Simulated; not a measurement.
# BaMoO3 (Pm-3m): from the cell to its phonons, part 3 of 3

Aim: the phonons of BaMoO3 (Pm-3m) at a cell relaxed beforehand at this level. After the zone centre comes a 4×4×4 q mesh on a 12×12×12 k mesh.

DFT PBEsol, scalar-relativistic, plane waves, PAW; PAW set soft_1.

So far, highest frequency on the path or at a solved wavevector (cm⁻¹): step 3 (phonons on a q mesh) 636.

**4. Isotope substitution, element Ba, natural mass 137.327 amu (continued)**

The same force constants with the mass of Ba changed from 137.327 to 133.905 u (phonopy, no LO-TO term). Both lists are sorted by frequency; levels can cross, so a row need not hold one and the same mode. Modes under 3 cm⁻¹ are left out. Isotope shifts, by row, the first 40 of 57 rows:

```
       q  rank  natural mass (cm⁻¹)  changed mass (cm⁻¹)
   0 0 0     4                138.4                139.3
   0 0 0     5                138.4                139.3
   0 0 0     6                138.4                139.3
   0 0 0     7                349.5                349.5
   0 0 0     8                349.5                349.5
   0 0 0     9                349.5                349.5
   0 0 0    10                391.3                391.3
   0 0 0    11                391.3                391.3
   0 0 0    12                391.3                391.3
   0 0 0    13                556.3                556.3
   0 0 0    14                556.3                556.3
   0 0 0    15                556.3                556.3
0 0 0.25     1                67.06                67.63
0 0 0.25     2                67.06                67.63
0 0 0.25     3                106.8                  108
0 0 0.25     4                140.9                141.5
0 0 0.25     5                140.9                141.5
0 0 0.25     6                  186                186.2
0 0 0.25     7                343.7                343.7
0 0 0.25     8                343.7                343.7
0 0 0.25     9                  362                  362
0 0 0.25    10                385.3                385.3
0 0 0.25    11                385.3                385.3
0 0 0.25    12                436.8                436.8
0 0 0.25    13                552.8                552.8
0 0 0.25    14                552.8                552.8
0 0 0.25    15                601.2                601.2
0 0 -0.5     1                 94.8                   96
0 0 -0.5     2                 94.8                   96
0 0 -0.5     3                  133                134.7
0 0 -0.5     4                144.8                144.8
0 0 -0.5     5                144.8                144.8
0 0 -0.5     6                225.7                225.7
0 0 -0.5     7                320.2                320.2
0 0 -0.5     8                320.2                320.2
0 0 -0.5     9                  372                  372
0 0 -0.5    10                381.5                381.5
0 0 -0.5    11                381.5                381.5
0 0 -0.5    12                460.9                460.9
0 0 -0.5    13                547.8                547.8
```

A mode of this element alone would shift by +1.27 %. The highest zone-centre frequency without the field goes from 556.3 to 556.3 cm⁻¹ (+0.0 %). The product of the frequency ratios over all optical modes at Γ is 1.020; the product rule, (m/m′)^(3k/2) (M′/M)^(3/2) with k = 1 such atoms and M the mass of the cell, gives 1.020.

**5. Another isotope, element Mo, natural mass 95.95 amu**

The same for Mo, from 95.95 to 99.91 u.

The same force constants with the mass of Mo changed from 95.950 to 99.907 u (phonopy, no LO-TO term). Both lists are sorted by frequency; levels can cross, so a row need not hold one and the same mode. Modes under 3 cm⁻¹ are left out. Isotope shifts, by row, the first 40 of 57 rows:

```
       q  rank  natural mass (cm⁻¹)  changed mass (cm⁻¹)
   0 0 0     4                138.4                137.5
   0 0 0     5                138.4                137.5
   0 0 0     6                138.4                137.5
   0 0 0     7                349.5                349.5
   0 0 0     8                349.5                349.5
   0 0 0     9                349.5                349.5
   0 0 0    10                391.3                389.2
   0 0 0    11                391.3                389.2
   0 0 0    12                391.3                389.2
   0 0 0    13                556.3                555.7
   0 0 0    14                556.3                555.7
   0 0 0    15                556.3                555.7
0 0 0.25     1                67.06                66.75
0 0 0.25     2                67.06                66.75
0 0 0.25     3                106.8                106.6
0 0 0.25     4                140.9                139.5
0 0 0.25     5                140.9                139.5
0 0 0.25     6                  186                183.5
0 0 0.25     7                343.7                343.7
0 0 0.25     8                343.7                343.7
0 0 0.25     9                  362                  362
0 0 0.25    10                385.3                383.6
0 0 0.25    11                385.3                383.6
0 0 0.25    12                436.8                434.7
0 0 0.25    13                552.8                552.1
0 0 0.25    14                552.8                552.1
0 0 0.25    15                601.2                600.7
0 0 -0.5     1                 94.8                 94.8
0 0 -0.5     2                 94.8                 94.8
0 0 -0.5     3                  133                  133
0 0 -0.5     4                144.8                142.6
0 0 -0.5     5                144.8                142.6
0 0 -0.5     6                225.7                222.2
0 0 -0.5     7                320.2                320.2
0 0 -0.5     8                320.2                320.2
0 0 -0.5     9                  372                  372
0 0 -0.5    10                381.5                380.3
0 0 -0.5    11                381.5                380.3
0 0 -0.5    12                460.9                458.9
0 0 -0.5    13                547.8                547.1
```

A mode of this element alone would shift by -2.00 %. The highest zone-centre frequency without the field goes from 556.3 to 555.7 cm⁻¹ (-0.1 %). The product of the frequency ratios over all optical modes at Γ is 0.961; the product rule, (m/m′)^(3k/2) (M′/M)^(3/2) with k = 1 such atoms and M the mass of the cell, gives 0.961.

**6. Another isotope, element O, natural mass 15.999 amu**

The same for O, from 16.00 to 18.00 u.

A mode of this element alone would shift by -5.72 %. The highest zone-centre frequency without the field goes from 556.3 to 526.5 cm⁻¹ (-5.4 %). The product of the frequency ratios over all optical modes at Γ is 0.608; the product rule, (m/m′)^(3k/2) (M′/M)^(3/2) with k = 3 such atoms and M the mass of the cell, gives 0.607.

**7. Results**

- space group (within 0.01 Å): Pm-3m
- volume per atom: 12.9 Å³
- electronic character: no gap on this mesh
- highest optical mode at the zone centre (no LO-TO term): 556 cm⁻¹
- lowest optical zone-centre mode: 138 cm⁻¹
- lowest mode on the q mesh (acoustic modes at Γ apart): 67.1 cm⁻¹
- highest frequency on the path or at a solved wavevector: 636 cm⁻¹
- zero-point energy per atom: 59.9 meV
- heat capacity at 300 K: 20.0 J/(mol atoms K)
- vibrational entropy at 300 K: 21.3 J/(mol atoms K)
- Debye temperature (second moment): 679 K
- imaginary modes on the 4×4×4 q mesh: none

The structure is a minimum as far as tested: no mode is imaginary at the 10 irreducible wavevectors of the 4×4×4 mesh, and the softest away from the acoustic zeros lies at 67 cm⁻¹. The optical modes at Γ span 138 to 556 cm⁻¹. The highest mode in this list at Γ, 556.3 cm⁻¹, is mostly motion of O (94 % of the kinetic energy). On the path and the mesh, the widest gap between branches runs from 461 to 535 cm⁻¹. With no gap, or one that is small against the smearing, the frequencies hang on the k mesh and the smearing, most of all near Kohn anomalies. Spin-orbit coupling is left out, which can matter for the heavy elements here. The PAW files were made for PBE and serve the other functionals too. These are harmonic frequencies at zero temperature: anharmonic shifts, linewidths and thermal expansion are left out.

Wall times in the study that this comes from, which may hold more runs than are used here (PBEsol, BaMoO3, 5 atoms, cutoff 420 eV), all on 4 threads of Arm Neoverse V1, shared host:

| run | k-mesh | q-mesh | wall time |
| --- | --- | --- | --- |
| SCF | 4×4×4 | – | 0.72 s |
| cell relaxation | 10×10×10 | – | 12 s |
| cell relaxation | 12×12×12 | – | 10 s |
| DFPT phonons | 12×12×12 | – | 90 s |
| DFPT phonons | 12×12×12 | 4×4×4 | 41 min |
| SCF | 12×12×12 | – | 3 s |

[Logs are printed without paths, hosts, clocks, repeated set-up lines and the standing remarks that a program may print on its own settings, such as how far it seeks lower states.]

[Hosts, paths, dates, database ids (printed as entryN), source tags and the programs' standing remarks are cut or masked in the printed files.]
